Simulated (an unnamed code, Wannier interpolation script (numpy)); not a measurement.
## InSb: Hall response under strain

Aim: follow the Hall conductivities of InSb as the cell is strained.

Main program and level: unnamed code; LDA, plane waves, spinors with spin–orbit coupling; Wannier interpolation.

### Step 1. Starting point

The structure is tetragonal, space group I-4m2 (No. 119). Conventional cell: a = 5.889 Å, b = 5.889 Å, c = 3.273 Å, α = 90.00°, β = 90.00°, γ = 90.00°. Nearest to In lie 4 Sb at 3.06 Å and 2 In at 3.27 Å. Nearest to Sb lie 4 In at 3.06 Å and 2 Sb at 3.27 Å. Farther neighbours are not listed.

Coordinates:

```cif
data_structure
_symmetry_space_group_name_H-M 'I-4m2'
_symmetry_Int_Tables_number 119
_cell_length_a 5.8895
_cell_length_b 5.8895
_cell_length_c 3.2728
_cell_angle_alpha 90.000
_cell_angle_beta 90.000
_cell_angle_gamma 90.000
_cell_volume 113.52
loop_
_atom_site_label
_atom_site_type_symbol
_atom_site_symmetry_multiplicity
_atom_site_Wyckoff_symbol
_atom_site_fract_x
_atom_site_fract_y
_atom_site_fract_z
_atom_site_occupancy
In1 In 2 c 0.00000 0.50000 0.25000 1
Sb1 Sb 2 a 0.00000 0.00000 0.00000 1
```

The cell is taken from the Materials Project. The cell comes from a database of computed structures and need not be a phase that has been made.

### Step 2. SCF on spinors, the unnamed code

Without spin–orbit coupling the spin Hall conductivity of a non-magnetic crystal vanishes, so the run uses two-component states. It also sets the energy scale for the windows of the Wannier step. A path through the zone is solved too, as a test for the model.

File input.yaml:

```yaml
crystal:
  lattice:
    - [-2.94474, 2.94474, 1.636377]
    - [2.94474, -2.94474, 1.636377]
    - [2.94474, 2.94474, -1.636377]
  atoms:
    - { symbol: In, position: [0.25, 0.75, 0.5] }
    - { symbol: Sb, position: [0.0, 0.0, 0.0] }
kpoints:
  mp_grid: { grid: [7, 7, 7] }
  band_path:
    path:
      - [0.0, 0.0, 0.0]
      - [-0.5, 0.5, 0.0]
      - [-0.5, 0.5, 0.5]
      - [0.0, 0.0, 0.0]
      - [-0.3271992055, -0.3271992055, 0.3271992055]
      - [-0.6728007945, 0.3271992055, 0.6728007945]
    npoints: 15
scf:
  occupations: { method: fermi_dirac, width: 0.05 }
  n_extra_bands: 10
  max_iter: 120
hamiltonian:
  xc: lda
magnetization:
  noncollinear: true
  spin_orbit: true
output:
  write_bands: true
  eigenvalues: true
checkpoint:
  write: ck
```

Launch:

```console
$ dft run input.yaml --threads 4 --pin off --max-ram 9216MiB --backend cpu --events-out ev --progress --plain --runs-dir out
```

Numbers of over 12 decimals in the logs are rounded to 6 here.

The program printed:

```text
scf.n_extra_bands = 10 over 28 filled bands (N_el = 28.0): the run solves 38 bands
Engine: dft, x86_64-unknown-linux-gnu
Pseudopotentials: kind: paw_fr
Pseudopotential: In, paw_fr, valence charge 13, recommended cutoff 420 eV (normal), In.paw#standard-fr
Pseudopotential: Sb, paw_fr, valence charge 15, recommended cutoff 420 eV (normal), Sb.paw#standard-fr
Functional definition: SPW92
[...]
k-point 0: bands = [... 24 lower, 7.2934, 7.2934, 7.7417, 7.7417, 12.9176, 12.9176, 13.6599, 13.6599, ... 6 higher]
  k-point 1: bands = [... 24 lower, 7.6697, 7.6812, 8.5470, 8.5510, 13.3067, 13.4616, 13.6388, 13.6730, ... 6 higher]
  k-point 2: bands = [... 24 lower, 8.2344, 8.2546, 9.6337, 9.6357, 12.5027, 12.7950, 13.1390, 13.3407, ... 6 higher]
  k-point 39: bands = [... 24 lower, 5.0417, 5.0451, 5.7679, 5.7843, 12.7489, 12.7754, 14.9367, 14.9664, ... 6 higher]
[key lines of the parts left out:]
SCF converged after 7 iterations
Magnetization: |M| = 0.0000 μB,  M = (+0.0000, +0.0000, +0.0000) μB
Free energy (F): -11797.174308 eV
Fermi energy:    9.367779 eV
```

Wall time 5.7 s (4 threads of Intel Xeon Platinum 8559C (Emerald Rapids), shared host); peak memory 0.66 GiB.

Read from the output:

```
Fermi energy : 9.368 eV
```

The run, held to time reversal, converged; its Fermi energy lies at 9.37 eV on this program's zero.

### Step 3. Overlaps and projections

The dense sums are done on a tight-binding model made from this coarse mesh. The frozen window covers the Fermi energy, where the model has to be best; the outer window reaches high to give the trial orbitals states to project on.

Trial orbitals: In 5s, In 5p, Sb 5s and Sb 5p (16 spinor functions). The windows are counted from the Fermi energy of the run before: outer to 14.1 eV above it, frozen to 3.0 eV.

input.yaml, the sections that differ from step 2:

```yaml
kpoints:
  mp_grid: { grid: [7, 7, 7] }
checkpoint:
  read: ck
output:
  wannier:
    kmesh: [5, 5, 5]
    projections:
      - { species: In, l: s, shell: 5 }
      - { species: In, l: p, shell: 5 }
      - { species: Sb, l: s, shell: 5 }
      - { species: Sb, l: p, shell: 5 }
    seedname: w
    disentanglement: { window: [-1.95, 23.46], frozen_window: [-1.95, 12.37] }
# crystal, scf, hamiltonian, magnetization: as in step 2
```

The program printed:

```text
[...]
Crystal: 2 atoms, lattice volume = 56.759 Å³
Basis set: ecut = 420 eV, 1125 PW (Γ)
Bands: 38, of which v1, the nominal top of the filled ones, is band 28 counted from 1 (27 counted from 0)
Symmetry: 8 space group operations + 8 with time reversal
[...]
k-points: 40 of 343 (time reversal used)
Projection manifold: j_resolved (fully-relativistic pseudo-atomic orbitals)
[...]
k-point 0: bands = [... 24 lower, 7.2934, 7.2934, 7.7417, 7.7417, 12.9175, 12.9175, 13.6599, 13.6599, ... 6 higher]
  k-point 1: bands = [... 24 lower, 7.6697, 7.6812, 8.5470, 8.5510, 13.3068, 13.4616, 13.6388, 13.6730, ... 6 higher]
  k-point 2: bands = [... 24 lower, 8.2344, 8.2546, 9.6337, 9.6357, 12.5027, 12.7950, 13.1390, 13.3408, ... 6 higher]
  k-point 39: bands = [... 24 lower, 5.0417, 5.0451, 5.7679, 5.7843, 12.7490, 12.7755, 14.9367, 14.9664, ... 6 higher]
[key lines of the parts left out:]
SCF converged after 3 iterations
Magnetization: |M| = 0.0000 μB,  M = (+0.0000, +0.0000, +0.0000) μB
Free energy (F): -11797.174308 eV
Fermi energy:    9.367781 eV
```

Run time: 12 s. Hardware: 4 threads; peak memory 0.9 GiB; 38 s of CPU time.

The run warns that some states missed the solver's threshold; the test on the path below shows whether that reached the model.

The run wrote the overlaps, projections and energies for the next step.

### Step 4. Sums over the zone

The spin Berry curvature peaks sharply where spin–orbit coupling splits states near the Fermi energy, so the sum is repeated on finer meshes, and a temperature smooths the occupation step.

A script picks the subspace from the projections, lowers the spread by a short descent, and takes spin and orbital operators from the orthonormalised projections. Pairs of states closer than 0.02 eV are damped in the spin and orbital sums (the key broadening serves the optics alone). Meshes are rounded to multiples of the Wannier mesh, and the results are averaged over the point group, which imposes its zeros and equalities. The tops of the windows are set anew from the energies on the Wannier mesh. 

File berry.in:

```
seed = w
model = projections
fermi_energy = 9.36778
temperature = 300
threads = 4
electrons = 8
meshes = 30 30 30  65 65 65  95 95 95
reduce_mesh = true
outer_window = -1.95 21.87
frozen_window = -1.95 12.37
subspace_iterations = 15
spread_steps = 150
start = atomic
broadening = 0.1
plane = -0.0 -0.5 -0.5  0 1 0  0 0 1
plane_points = 61
node_window = 0.2
node_mesh = 14
bands_file = bands.tsv
path = 0 0 0  -0.5 0.5 0  -0.5 0.5 0.5  0 0 0  -0.32719921 -0.32719921 0.32719921  -0.67280079 0.32719921 0.67280079
check_window = 1.5
```

Launch:

```console
$ python berry.py berry.in
```

The program printed:

```text
Wannier interpolation of Berry-phase quantities

 bands 54, functions 16, k-points 125 (5 5 5), neighbours 12
 states in the outer window: 22 to 32; frozen: 8 to 12
 subspace: Omega_I = 28.3917 A^2 after 15 iterations; least singular value of the projections 3.65e-01; spread descent 17 steps; share on the trial orbitals 0.9910
 total spread 41.3331 A^2
   n      centre (A)                     spread (A^2)
   1    2.9447    0.0000    0.8182     1.9663
   2    2.9447    0.0000    0.8182     1.9663
   3    2.9447    0.0000    0.8182     3.1267
   4    2.9447    0.0000    0.8182     3.1267
   5    2.9447    0.0000    0.9368     3.2184
   6    2.9447    0.0000    0.9368     3.2184
[...]
sums are averaged over 16 operations of the point group (8 with time reversal)
 Fermi level of the model for 8 electrons at 300 K: 9.4251 eV (+57 meV from the typed one)

 bands on the path within 1.5 eV of the Fermi level: miss against the run's own, r.m.s. 31.7 meV, largest 111 meV (334 levels)
 model ready after 4 s

 anomalous Hall conductivity at the Fermi level (S/cm)
   mesh            T = 0: yz          zx          xy    |  T: yz          zx          xy       seconds   points summed
   30   30   30          0.0         0.0         0.0  |         0.0         0.0         0.0       2.9     27000
   65   65   65          0.0         0.0         0.0  |         0.0         0.0         0.0       2.5     24500
   95   95   95          0.0         0.0         0.0  |         0.0         0.0         0.0       6.6     68750
 mesh 30 30 30: spin Hall z:xy x:yz y:zx     632.6     215.6     482.8; orbital   -1321.4    1048.8     -85.6; Nernst   0.000   0.000   0.000
 mesh 65 65 65: spin Hall z:xy x:yz y:zx     663.6     211.5     519.0; orbital   -1324.1    1072.1    -110.1; Nernst   0.000   0.000   0.000
 mesh 95 95 95: spin Hall z:xy x:yz y:zx     679.5     203.6     522.5; orbital   -1323.5    1078.4    -104.0; Nernst   0.000   0.000   0.000
 largest part removed by the averaging on the shifted mesh 30 30 30 (noise of model and mesh): ahc 2, shc 10, ohc 2

 at the Fermi level, T = 300 K: states below 8.000, density of states 0.849 /eV a cell
[...]
plasma energies xx yy zz (eV):    7.479    7.479    7.999
[...]
spin Hall conductivity ((hbar/e) S/cm); rows current, columns field
   x         0.0        0.0        0.0
             0.0        0.0      203.6
             0.0     -522.5        0.0
   y         0.0        0.0     -203.6
             0.0        0.0        0.0
           522.5        0.0        0.0
   z         0.0      679.5        0.0
          -679.5        0.0        0.0
             0.0        0.0        0.0
 orbital (atom-centred) Hall conductivity ((hbar/e) S/cm); rows current, columns field
   x         0.0        0.0        0.0
             0.0        0.0     1078.4
             0.0      104.0        0.0
   y         0.0        0.0    -1078.4
             0.0        0.0        0.0
          -104.0        0.0        0.0
   z         0.0    -1323.5        0.0
          1323.5        0.0        0.0
             0.0        0.0        0.0
 Berry curvature dipole D_ab:   0.0000   0.0660   0.0000   0.0660   0.0000   0.0000   0.0000   0.0000   0.0000

[...]
curvature map on 61 x 61 points: largest |Omega| x y z (A^2)      167.5      167.5      132.8

 touching points of neighbouring bands within 0.2 eV: 6 found (1 s; the search isn't exhaustive)
    k (fractional)              lower band  E-EF (eV)  Chern number
   0.0000   0.0000   0.2305        7      -0.192 line or unresolved
  -0.2853   0.2372   0.0241        7       0.060 line or unresolved
   0.2372  -0.2853   0.0241        7       0.060 line or unresolved
   0.0241   0.0241  -0.2853        7       0.060 line or unresolved
   0.3500   0.0143  -0.0143        9       0.089 line or unresolved
   0.0143   0.3500  -0.0143        9       0.089 line or unresolved

 done after 18 s
```

Elapsed: 18 s, on 4 threads; peak memory 0.37 GiB.

Counting electrons on the dense mesh moves the Fermi energy by +57 meV from the typed one; the mesh and smearing of the self-consistent run and the miss of the model all enter. All sums of the script use the moved value.

The model follows the run's bands within 1.5 eV of the Fermi energy to 32 meV r.m.s. and 111 meV at worst, inside the 50 and 400 meV that were set as limits.

On the meshes from coarse to fine the spin Hall component z:xy at 300 K reads 633, 664 and 680 (hbar/e) S/cm. The last step changes it by about 2 %, so at the Fermi energy the sum has settled for this model.

T = 300 K, mesh [95, 95, 95]. Table of spin Hall conductivity by shift of the Fermi energy, zero at the neutral filling; values in (hbar/e) S/cm:

| shift of the Fermi energy (eV) | z:xy | x:yz | y:zx |
| --- | --- | --- | --- |
| -1.50 | 847 | 34.5 | 184 |
| -1.35 | 891 | 154 | 319 |
| -1.20 | 1038 | 217 | 447 |
| -1.05 | 1015 | 205 | 436 |
| -0.95 | 980 | 189 | 395 |
| -0.80 | 882 | 179 | 419 |
| -0.65 | 885 | 178 | 412 |
| -0.50 | 819 | 200 | 428 |
| -0.35 | 759 | 245 | 502 |
| -0.20 | 702 | 236 | 530 |
| -0.05 | 682 | 214 | 521 |
| 0.00 | 680 | 204 | 522 |
| 0.05 | 674 | 202 | 523 |
| 0.20 | 657 | 199 | 523 |
| 0.35 | 613 | 257 | 565 |
| 0.50 | 498 | 300 | 586 |
| 0.65 | 308 | 302 | 607 |
| 0.80 | 195 | 300 | 585 |
| 0.95 | 172 | 315 | 556 |
| 1.05 | 180 | 328 | 552 |
| 1.20 | 198 | 347 | 547 |
| 1.35 | 334 | 308 | 436 |
| 1.50 | 427 | 179 | 236 |

### Step 5. Self-consistent run, the unnamed code

The cell is changed (volume strain -0.030, counted from the unstrained cell), and the chain is run anew.

The cell differs from the one that the last finished run ended in (a 4.474 → 4.429 Å, b 4.474 → 4.429 Å, c 4.474 → 4.429 Å).

input.yaml, the sections that differ from step 3:

```yaml
crystal:
  lattice:
    - [-2.91499312, 2.91499312, 1.61984681]
    - [2.91499312, -2.91499312, 1.61984681]
    - [2.91499312, 2.91499312, -1.61984681]
  atoms:
    - { symbol: In, position: [0.25, 0.75, 0.5] }
    - { symbol: Sb, position: [0.0, 0.0, 0.0] }
kpoints:
  mp_grid: { grid: [7, 7, 7] }
  band_path:
    path:
      - [0.0, 0.0, 0.0]
      - [-0.5, 0.5, 0.0]
      - [-0.5, 0.5, 0.5]
      - [0.0, 0.0, 0.0]
      - [-0.3271992054, -0.3271992054, 0.3271992054]
      - [-0.6728007946, 0.3271992054, 0.6728007946]
    npoints: 15
output:
  write_bands: true
  eigenvalues: true
checkpoint:
  write: ck
# scf, hamiltonian, magnetization: as in step 3
```

Launch:

```console
$ dft run input.yaml --threads 4 --pin off --max-ram 9216MiB --backend cpu --events-out ev --progress --plain --runs-dir out
```

The program printed:

```text
[...]
Crystal: 2 atoms, lattice volume = 55.057 Å³
Basis set: ecut = 420 eV, 1109 PW (Γ)
Bands: 38, of which v1, the nominal top of the filled ones, is band 28 counted from 1 (27 counted from 0)
Symmetry: 8 space group operations + 8 with time reversal
[...]
k-points: 40 of 343 (time reversal used)
Projection manifold: j_resolved (fully-relativistic pseudo-atomic orbitals)
[...]
k-point 0: bands = [... 24 lower, 7.6562, 7.6562, 8.1102, 8.1102, 13.3213, 13.3213, 14.2676, 14.2676, ... 6 higher]
  k-point 1: bands = [... 24 lower, 8.0478, 8.0594, 9.0013, 9.0054, 13.8476, 13.9445, 14.1237, 14.2249, ... 6 higher]
  k-point 2: bands = [... 24 lower, 8.6322, 8.6525, 10.1194, 10.1212, 13.0307, 13.3091, 13.6886, 13.8771, ... 6 higher]
  k-point 39: bands = [... 24 lower, 5.3191, 5.3224, 6.0961, 6.1130, 13.2978, 13.3233, 15.4488, 15.4780, ... 6 higher]
[key lines of the parts left out:]
SCF converged after 7 iterations
Magnetization: |M| = 0.0000 μB,  M = (+0.0000, +0.0000, +0.0000) μB
Free energy (F): -11797.213944 eV
Fermi energy:    9.813608 eV
```

It took 5.3 s on 4 threads; peak memory 0.69 GiB.

Numbers from this step:

```yaml
fermi_energy: 9.814 eV
```

The run, held to time reversal, converged; its Fermi energy lies at 9.81 eV on this program's zero.

### Step 6. Wannier functions

The Wannier step is made anew for this run.

Trial orbitals: In 5s, In 5p, Sb 5s and Sb 5p (16 spinor functions). The windows are counted from the Fermi energy of the run before: outer to 14.4 eV above it, frozen to 3.0 eV.

input.yaml, the sections that differ from step 5:

```yaml
kpoints:
  mp_grid: { grid: [7, 7, 7] }
checkpoint:
  read: ck
output:
  wannier:
    kmesh: [5, 5, 5]
    projections:
      - { species: In, l: s, shell: 5 }
      - { species: In, l: p, shell: 5 }
      - { species: Sb, l: s, shell: 5 }
      - { species: Sb, l: p, shell: 5 }
    seedname: w
    disentanglement: { window: [-1.71, 24.2], frozen_window: [-1.71, 12.81] }
# crystal, scf, hamiltonian, magnetization: as in step 5
```

The program printed:

```text
[...]
Crystal: 2 atoms, lattice volume = 55.057 Å³
Basis set: ecut = 420 eV, 1109 PW (Γ)
Bands: 38, of which v1, the nominal top of the filled ones, is band 28 counted from 1 (27 counted from 0)
Symmetry: 8 space group operations + 8 with time reversal
[...]
k-points: 40 of 343 (time reversal used)
Projection manifold: j_resolved (fully-relativistic pseudo-atomic orbitals)
[...]
k-point 0: bands = [... 24 lower, 7.6562, 7.6562, 8.1102, 8.1102, 13.3213, 13.3213, 14.2676, 14.2676, ... 6 higher]
  k-point 1: bands = [... 24 lower, 8.0478, 8.0594, 9.0013, 9.0054, 13.8476, 13.9445, 14.1237, 14.2249, ... 6 higher]
  k-point 2: bands = [... 24 lower, 8.6322, 8.6526, 10.1194, 10.1212, 13.0307, 13.3091, 13.6886, 13.8771, ... 6 higher]
  k-point 39: bands = [... 24 lower, 5.3191, 5.3224, 6.0961, 6.1130, 13.2979, 13.3233, 15.4488, 15.4780, ... 6 higher]
[key lines of the parts left out:]
SCF converged after 3 iterations
Magnetization: |M| = 0.0000 μB,  M = (+0.0000, +0.0000, +0.0000) μB
Free energy (F): -11797.213944 eV
Fermi energy:    9.813610 eV
```

It took 12 s on 4 threads; peak memory 0.9 GiB.

The run warns that some states missed the solver's threshold; the test on the path below shows whether that reached the model.

The run wrote the overlaps, projections and energies for the next step.

(Part 1 of 2 ends here.)

[Logs and program files are shortened in this print: banners, set-up blocks, solver, clock and traceback lines can be left out without a mark of their own.]

[Logs are printed without paths, hosts, clocks, repeated set-up lines and the standing remarks that a program may print on its own settings, such as how far it seeks lower states.]

[Hosts, paths, dates, database ids (printed as entryN), source tags and the programs' standing remarks are cut or masked in the printed files.]

[Where a cell is said to come from a database of computed structures, the database is the Materials Project.]

[Lattice constants of own cells that a recipe calls measured were typed without a cited source.]
